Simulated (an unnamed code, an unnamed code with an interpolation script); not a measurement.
**Ta2O5 (Pm): what limits a Wannier interpolation of GW**

Wanted: errors and cost of interpolated bands of Ta2O5 (Pm) under coarser or faulty settings.

Program: the unnamed code. Level of theory: maximally localised Wannier functions, LDA, plane waves, PAW. Results are calculated unless marked as measured.

Most raw output is cut from this account.

## Step 1: Starting point

Symmetry: Pm, No. 6, monoclinic system. The conventional cell has a = 6.227 Å, b = 3.875 Å, c = 7.425 Å, α = 90.00°, β = 90.00°, γ = 90.00°. Ta has 6 O at 1.94 to 2.03 Å nearest. Nearest to Ta lie 5 O at 1.93 to 2.16 Å. Nearest to Ta lie 7 O at 1.94 to 2.51 Å. Nearest to O lie 2 Ta at 1.94 Å. Nearest to O lie 2 Ta at 1.94 Å. Farther neighbours and most contacts between anions are not listed.

The cell and positions are those that the Materials Project relaxed with its own functionals (PBE, PBE+U or r2SCAN), kept fixed. Spin-orbit coupling is left out unless a step names it. The default PAW set here is soft_2. Its files were made with PBE.

## Step 2: Wannier model on 8×8×4

File input.yaml:

```yaml
crystal:
  lattice:
    - [6.2273640003, 0.0, 0.0]
    - [0.0, 3.875383, 0.0]
    - [-0.0001327687, 0.0, 7.4248739991]
  atoms:
    - { symbol: Ta, position: [0.002232, 0.0, 0.000283] }
    - { symbol: Ta, position: [0.002759, 0.0, 0.50068] }
    - { symbol: Ta, position: [0.534189, 0.0, 0.250328] }
    - { symbol: Ta, position: [0.470802, 0.0, 0.750313] }
    - { symbol: O, position: [0.008574, 0.5, 0.001155] }
    - { symbol: O, position: [0.008883, 0.5, 0.499089] }
    - { symbol: O, position: [0.56989, 0.5, 0.250488] }
    - { symbol: O, position: [0.441352, 0.5, 0.750515] }
    - { symbol: O, position: [0.318765, 0.0, 0.063494] }
    - { symbol: O, position: [0.880461, 0.0, 0.250437] }
    - { symbol: O, position: [0.695155, 0.0, 0.568296] }
    - { symbol: O, position: [0.320253, 0.0, 0.438689] }
    - { symbol: O, position: [0.127957, 0.0, 0.750441] }
    - { symbol: O, position: [0.693729, 0.0, 0.933793] }
kpoints:
  mp_grid: { grid: [4, 4, 2] }
hamiltonian:
  xc: lda
scf:
  occupations: { method: fixed }
  n_extra_bands: 95
output:
  wannier:
    kmesh: [8, 8, 4]
    projections: [{ species: O, l: p, shell: 2 }, { species: Ta, l: d, shell: 5 }]
    minimise: true
    write_hr: true
    seedname: w
    conv_tol: 1.0e-06
    max_iter: 20000
    stability_check: false
    disentanglement:
      window: [1.12, 19.03]
      frozen_window: [1.12, 12.78]
      conv_tol: 1.0e-08
```

Started as:

```console
$ dft run input.yaml --threads 16 --pin off --max-ram 64512MiB --backend cuda --events-out ev --progress --plain --runs-dir out --devices 1 --max-vram 78GiB
```

Run time: 11 s. Hardware: 1 × NVIDIA GB200 (shared by 2 runs) with 16 threads of Arm Neoverse V2, shared host; peak memory 1.9 GiB.

The run ended with an error after its SCF cycle had converged; no result of it is taken.

## Step 3: Wannier model on 8×8×4

Localised functions give a small Hamiltonian that interpolates between mesh points at no cost.

Changes to input.yaml since step 2:

```diff
@@ -38,4 +38,4 @@
     disentanglement:
-      window: [1.12, 19.03]
-      frozen_window: [1.12, 12.78]
+      window: [1.12, 19.71]
+      frozen_window: [1.12, 13.58]
       conv_tol: 1.0e-08
```

Run time: 36 s. Hardware: 1 × NVIDIA GB200 (shared by 2 runs) with 16 threads; peak memory 2 GiB; 2 min of CPU time.

This step gave:

```yaml
gauge_invariant_spread: 56.72 Å²
diagonal_spread: 0.2763 Å²
off_diagonal_spread: 3.223 Å²
total_spread: 60.22 Å²
least_projectability: 6.44e-5
localisation_steps: 3008
disentanglement_steps: 586
r_m_s_interpolation_error: 3.02e-4 eV
r_m_s_error_near_the_gap: 2.37e-4 eV
```

Near the gap the model misses directly solved bands by 0.2 meV r.m.s. and by 8 meV at most in the window tested. This tests the starting bands, not the corrections carried with them.

Frozen up to 5.67 eV; above it the model need not follow the bands. Electronic bands along the path, in eV, zero at the valence-band top:

| point | band 53 | band 54 | band 55 | band 56 | band 57 | band 58 | band 59 | band 60 |
| --- | --- | --- | --- | --- | --- | --- | --- | --- |
| Γ | -0.82 | -0.78 | -0.75 | -0.67 | 1.87 | 2.49 | 2.72 | 3.09 |
| halfway | -0.90 | -0.64 | -0.58 | -0.47 | 3.10 | 3.20 | 3.54 | 3.54 |
| Z | -0.76 | -0.48 | -0.39 | 0.00 | 3.13 | 3.26 | 3.59 | 5.08 |
| halfway | -0.80 | -0.52 | -0.35 | -0.06 | 3.29 | 3.42 | 3.74 | 4.76 |
| D | -0.64 | -0.62 | -0.23 | -0.21 | 3.50 | 3.58 | 4.12 | 4.12 |
| halfway | -0.72 | -0.72 | -0.56 | -0.56 | 3.39 | 3.41 | 3.76 | 3.79 |
| B | -0.95 | -0.91 | -0.84 | -0.82 | 2.27 | 2.28 | 3.18 | 3.21 |
| halfway | -0.86 | -0.85 | -0.81 | -0.79 | 1.99 | 2.57 | 2.72 | 3.25 |
| Γ | -0.82 | -0.78 | -0.75 | -0.67 | 1.87 | 2.49 | 2.72 | 3.09 |
| halfway | -0.92 | -0.89 | -0.86 | -0.77 | 2.11 | 2.45 | 2.55 | 2.98 |
| A | -1.02 | -1.02 | -0.80 | -0.79 | 2.15 | 2.19 | 3.03 | 3.11 |
| halfway | -0.79 | -0.78 | -0.65 | -0.64 | 3.04 | 3.16 | 3.70 | 3.72 |
| E | -0.70 | -0.70 | -0.31 | -0.29 | 3.08 | 3.21 | 4.66 | 4.75 |
| halfway | -0.94 | -0.37 | -0.33 | -0.15 | 3.04 | 3.29 | 4.03 | 4.94 |
| Z | -0.76 | -0.48 | -0.39 | 0.00 | 3.13 | 3.26 | 3.59 | 5.08 |
| halfway | -1.13 | -0.37 | -0.30 | -0.07 | 2.79 | 3.25 | 3.91 | 5.06 |
| C2 | -0.72 | -0.60 | -0.26 | -0.11 | 2.61 | 3.29 | 3.82 | 5.01 |
| halfway | -0.82 | -0.68 | -0.67 | -0.58 | 2.57 | 3.25 | 3.62 | 3.70 |
| Y2 | -0.93 | -0.88 | -0.83 | -0.73 | 2.18 | 2.30 | 2.32 | 2.54 |
| halfway | -0.89 | -0.87 | -0.79 | -0.72 | 2.00 | 2.36 | 2.54 | 2.71 |
| Γ | -0.82 | -0.78 | -0.75 | -0.67 | 1.87 | 2.49 | 2.72 | 3.09 |

The same for Kohn-Sham, solved directly:

| point | band 53 | band 54 | band 55 | band 56 | band 57 | band 58 | band 59 | band 60 |
| --- | --- | --- | --- | --- | --- | --- | --- | --- |
| Γ | -0.82 | -0.78 | -0.75 | -0.67 | 1.87 | 2.49 | 2.72 | 3.09 |
| Z | -0.76 | -0.48 | -0.39 | 0.00 | 3.13 | 3.26 | 3.59 | 5.08 |
| D | -0.64 | -0.62 | -0.23 | -0.21 | 3.50 | 3.58 | 4.12 | 4.12 |
| B | -0.95 | -0.91 | -0.84 | -0.82 | 2.27 | 2.28 | 3.18 | 3.21 |
| Γ | -0.82 | -0.78 | -0.75 | -0.67 | 1.87 | 2.49 | 2.72 | 3.09 |
| A | -1.02 | -1.02 | -0.80 | -0.79 | 2.15 | 2.19 | 3.03 | 3.11 |
| E | -0.70 | -0.70 | -0.31 | -0.29 | 3.08 | 3.21 | 4.66 | 4.75 |
| Z | -0.76 | -0.48 | -0.39 | 0.00 | 3.13 | 3.26 | 3.59 | 5.08 |
| C2 | -0.72 | -0.60 | -0.26 | -0.11 | 2.61 | 3.29 | 3.82 | 5.01 |
| Y2 | -0.93 | -0.88 | -0.83 | -0.73 | 2.18 | 2.30 | 2.32 | 2.54 |
| Γ | -0.82 | -0.78 | -0.75 | -0.67 | 1.87 | 2.49 | 2.72 | 3.09 |

## Step 4: Wannier model on 4×4×2

Changes to input.yaml since step 3:

```diff
@@ -29,3 +29,3 @@
   wannier:
-    kmesh: [8, 8, 4]
+    kmesh: [4, 4, 2]
     projections: [{ species: O, l: p, shell: 2 }, { species: Ta, l: d, shell: 5 }]
```

Wall time 5.2 s (1 × NVIDIA GB200 (shared by 2 runs) with 16 threads); peak memory 1.4 GiB; 21 s of CPU time.

Numbers from this step:

| Quantity | Value |
| --- | --- |
| gauge-invariant spread | 51.58 Å² |
| diagonal spread | 0.4052 Å² |
| off-diagonal spread | 4.255 Å² |
| total spread | 56.24 Å² |
| least projectability | 6.44e-5 |
| localisation steps | 806 |
| disentanglement steps | 106 |
| r.m.s. interpolation error | 0.003579 eV |
| r.m.s. error near the gap | 0.003139 eV |

Near the gap the model misses directly solved bands by 3.1 meV r.m.s. and by 50 meV at most in the window tested. This tests the starting bands, not the corrections carried with them.

Frozen up to 5.67 eV; above it the model need not follow the bands. Electronic bands along the path, in eV, zero at the valence-band top; v1 is the highest filled band, c1 the lowest empty one:

| point | v4 | v3 | v2 | v1 | c1 | c2 | c3 | c4 |
| --- | --- | --- | --- | --- | --- | --- | --- | --- |
| Γ | -0.82 | -0.78 | -0.75 | -0.67 | 1.87 | 2.49 | 2.72 | 3.09 |
| halfway | -0.90 | -0.64 | -0.58 | -0.47 | 3.10 | 3.20 | 3.54 | 3.54 |
| Z | -0.76 | -0.48 | -0.39 | 0.00 | 3.13 | 3.26 | 3.59 | 5.08 |
| halfway | -0.80 | -0.52 | -0.35 | -0.06 | 3.28 | 3.43 | 3.75 | 4.75 |
| D | -0.64 | -0.62 | -0.23 | -0.21 | 3.50 | 3.58 | 4.12 | 4.12 |
| halfway | -0.72 | -0.72 | -0.56 | -0.56 | 3.39 | 3.41 | 3.76 | 3.79 |
| B | -0.95 | -0.91 | -0.84 | -0.82 | 2.27 | 2.28 | 3.18 | 3.21 |
| halfway | -0.86 | -0.85 | -0.81 | -0.79 | 1.99 | 2.57 | 2.72 | 3.25 |
| Γ | -0.82 | -0.78 | -0.75 | -0.67 | 1.87 | 2.49 | 2.72 | 3.09 |
| halfway | -0.92 | -0.89 | -0.86 | -0.77 | 2.11 | 2.45 | 2.55 | 2.98 |
| A | -1.02 | -1.02 | -0.80 | -0.79 | 2.15 | 2.19 | 3.03 | 3.11 |
| halfway | -0.79 | -0.78 | -0.65 | -0.64 | 3.04 | 3.16 | 3.70 | 3.72 |
| E | -0.70 | -0.70 | -0.31 | -0.29 | 3.08 | 3.21 | 4.66 | 4.75 |
| halfway | -0.94 | -0.37 | -0.33 | -0.15 | 3.04 | 3.29 | 4.04 | 4.93 |
| Z | -0.76 | -0.48 | -0.39 | 0.00 | 3.13 | 3.26 | 3.59 | 5.08 |
| halfway | -1.13 | -0.37 | -0.30 | -0.07 | 2.79 | 3.25 | 3.91 | 5.06 |
| C2 | -0.72 | -0.60 | -0.26 | -0.11 | 2.61 | 3.29 | 3.82 | 5.01 |
| halfway | -0.82 | -0.68 | -0.67 | -0.58 | 2.57 | 3.25 | 3.62 | 3.70 |
| Y2 | -0.93 | -0.88 | -0.83 | -0.73 | 2.18 | 2.30 | 2.32 | 2.54 |
| halfway | -0.89 | -0.87 | -0.79 | -0.72 | 2.00 | 2.36 | 2.54 | 2.71 |
| Γ | -0.82 | -0.78 | -0.75 | -0.67 | 1.87 | 2.49 | 2.72 | 3.09 |

The same for Kohn-Sham, solved directly:

```csv
point,v4,v3,v2,v1,c1,c2,c3,c4
Γ,-0.82,-0.78,-0.75,-0.67,1.87,2.49,2.72,3.09
Z,-0.76,-0.48,-0.39,0.00,3.13,3.26,3.59,5.08
D,-0.64,-0.62,-0.23,-0.21,3.50,3.58,4.12,4.12
B,-0.95,-0.91,-0.84,-0.82,2.27,2.28,3.18,3.21
Γ,-0.82,-0.78,-0.75,-0.67,1.87,2.49,2.72,3.09
A,-1.02,-1.02,-0.80,-0.79,2.15,2.19,3.03,3.11
E,-0.70,-0.70,-0.31,-0.29,3.08,3.21,4.66,4.75
Z,-0.76,-0.48,-0.39,0.00,3.13,3.26,3.59,5.08
C2,-0.72,-0.60,-0.26,-0.11,2.61,3.29,3.82,5.01
Y2,-0.93,-0.88,-0.83,-0.73,2.18,2.30,2.32,2.54
Γ,-0.82,-0.78,-0.75,-0.67,1.87,2.49,2.72,3.09
```

## Step 5: A faulty Wannier input

Changes to input.yaml since step 4:

```diff
@@ -35,3 +35,3 @@
     conv_tol: 1.0e-06
-    max_iter: 20000
+    max_iter: 3
     stability_check: false
```

It took 0.11 s on 16 threads; peak memory 0.053 GiB.

The program refused the input before any cycle.

The program's message: “Error: invalid value for `output.wannier.max_iter`: must be ≥ 5; got 3”

The fault put into this input: too few iterations.

## Step 6: G0W0: 4×4×2 mesh, 1327 empty bands, screening to 220 eV

G0W0 replaces the xc potential by the self-energy, built once from these orbitals. Only a window of levels is corrected, while the sums run over the empty bands that the input names.

This step: G0W0 on LDA, plane waves, PAW.

Changes to input.yaml since step 5:

```diff
@@ -26,16 +26,6 @@
   occupations: { method: fixed }
-  n_extra_bands: 95
-output:
-  wannier:
-    kmesh: [4, 4, 2]
-    projections: [{ species: O, l: p, shell: 2 }, { species: Ta, l: d, shell: 5 }]
-    minimise: true
-    write_hr: true
-    seedname: w
-    conv_tol: 1.0e-06
-    max_iter: 3
-    stability_check: false
-    disentanglement:
-      window: [1.12, 19.71]
-      frozen_window: [1.12, 13.58]
-      conv_tol: 1.0e-08
+gw:
+  n_empty_bands: 1327
+  ecut_chi: 220.0
+  qp_bands: [v30, c14]
+  screening: { model: contour_deformation }
```

The job ended after 5.5 min (1 × NVIDIA GB200 (shared by 2 runs) with 16 threads; peak memory 5 GiB; 11 min of CPU time).

The G0W0 gap on the mesh is 3.271 eV.

## Step 7: G0W0: 4×4×2 mesh, 617 empty bands, screening to 132 eV

Changes to input.yaml since step 6:

```diff
@@ -27,4 +27,4 @@
 gw:
-  n_empty_bands: 1327
-  ecut_chi: 220.0
+  n_empty_bands: 617
+  ecut_chi: 132
   qp_bands: [v30, c14]
```

Wall time 58 s (1 × NVIDIA GB200 (shared by 2 runs) with 16 threads); peak memory 2.8 GiB; 2.5 min of CPU time.

The G0W0 gap on the mesh is 3.166 eV.

## Step 8: G0W0: 4×4×2 mesh, 1327 empty bands, screening to 220 eV, plasmon pole

Changes to input.yaml since step 7:

```diff
@@ -27,5 +27,5 @@
 gw:
-  n_empty_bands: 617
-  ecut_chi: 132
+  n_empty_bands: 1327
+  ecut_chi: 220.0
   qp_bands: [v30, c14]
-  screening: { model: contour_deformation }
+  screening: { model: godby_needs }
```

Run time: 12 min. Hardware: 1 × NVIDIA GB200 (shared by 2 runs) with 16 threads; peak memory 12 GiB.

The G0W0 gap on the mesh is 3.191 eV.

## Step 9: Interpolated results

Times are wall times on 1 × NVIDIA GB200 (shared by 2 runs) with 16 threads of Arm Neoverse V2, shared host, good to a factor of about two.

| GW mesh | empty bands | cutoff (eV) | frequency | gap on mesh (eV) | gap over zone (eV) | direct gap (eV) | valence width (eV) | GW time |
| --- | --- | --- | --- | --- | --- | --- | --- | --- |
| 4×4×2 | 1327 | 220 | contour deformation | 3.271 | 3.271 | 3.957 | 6.665 | 5.5 min |
| 4×4×2 | 617 | 132 | contour deformation | 3.166 | 3.166 | 3.863 | 6.735 | 58 s |
| 4×4×2 | 1327 | 220 | plasmon pole | 3.191 | 3.191 | 3.900 | 6.952 | 12 min |

## Step 10: Outcome

| Quantity | Value |
| --- | --- |
| 4×4×2 mesh, 1327 empty bands, screening to 220 eV | 3.27 eV |
| 4×4×2 mesh, 617 empty bands, screening to 132 eV | 3.17 eV |
| 4×4×2 mesh, 1327 empty bands, screening to 220 eV, plasmon pole | 3.19 eV |

What this shows: The largest change, −0.10 eV in the gap over the zone, comes with 4×4×2 mesh, 617 empty bands, screening to 132 eV. The first run is a reference, not a converged one, and where a row moves several settings no single cause can be named. With 4×4×2 mesh, 617 empty bands, screening to 132 eV the gap over the zone moves by −0.10 eV and that on the mesh by −0.10 eV. With 4×4×2 mesh, 1327 empty bands, screening to 220 eV, plasmon pole the gap over the zone moves by −0.08 eV and that on the mesh by −0.08 eV. Gaps over the zone and on the mesh differ where an edge lies off the mesh, or where a GW run starts from another density: the starting gap over the zone is 1.871 eV, on the GW meshes it is 1.871 eV. The 4×4×2 mesh is coarse for this cell (its supercell is 15 Å along the shortest edge). The RPA ε∞ on it, from the LDA start, is 5.07, 5.50 and 7.67; such meshes misread the long-range screening, most where the gap is narrow. The many-body steps are scalar-relativistic: spin-orbit coupling is not in them.

[Paths, hosts, dates, memory and timing lines, banners, echoed tables and standing remarks are left out of the program output.]

[Logs are printed without paths, hosts, clocks, repeated set-up lines and the standing remarks that a program may print on its own settings, such as how far it seeks lower states.]

[Runs of the session that timed out or met a known fault of the program may be left out.]

[Hosts, paths, dates, database ids (printed as entryN), source tags and the programs' standing remarks are cut or masked in the printed files.]
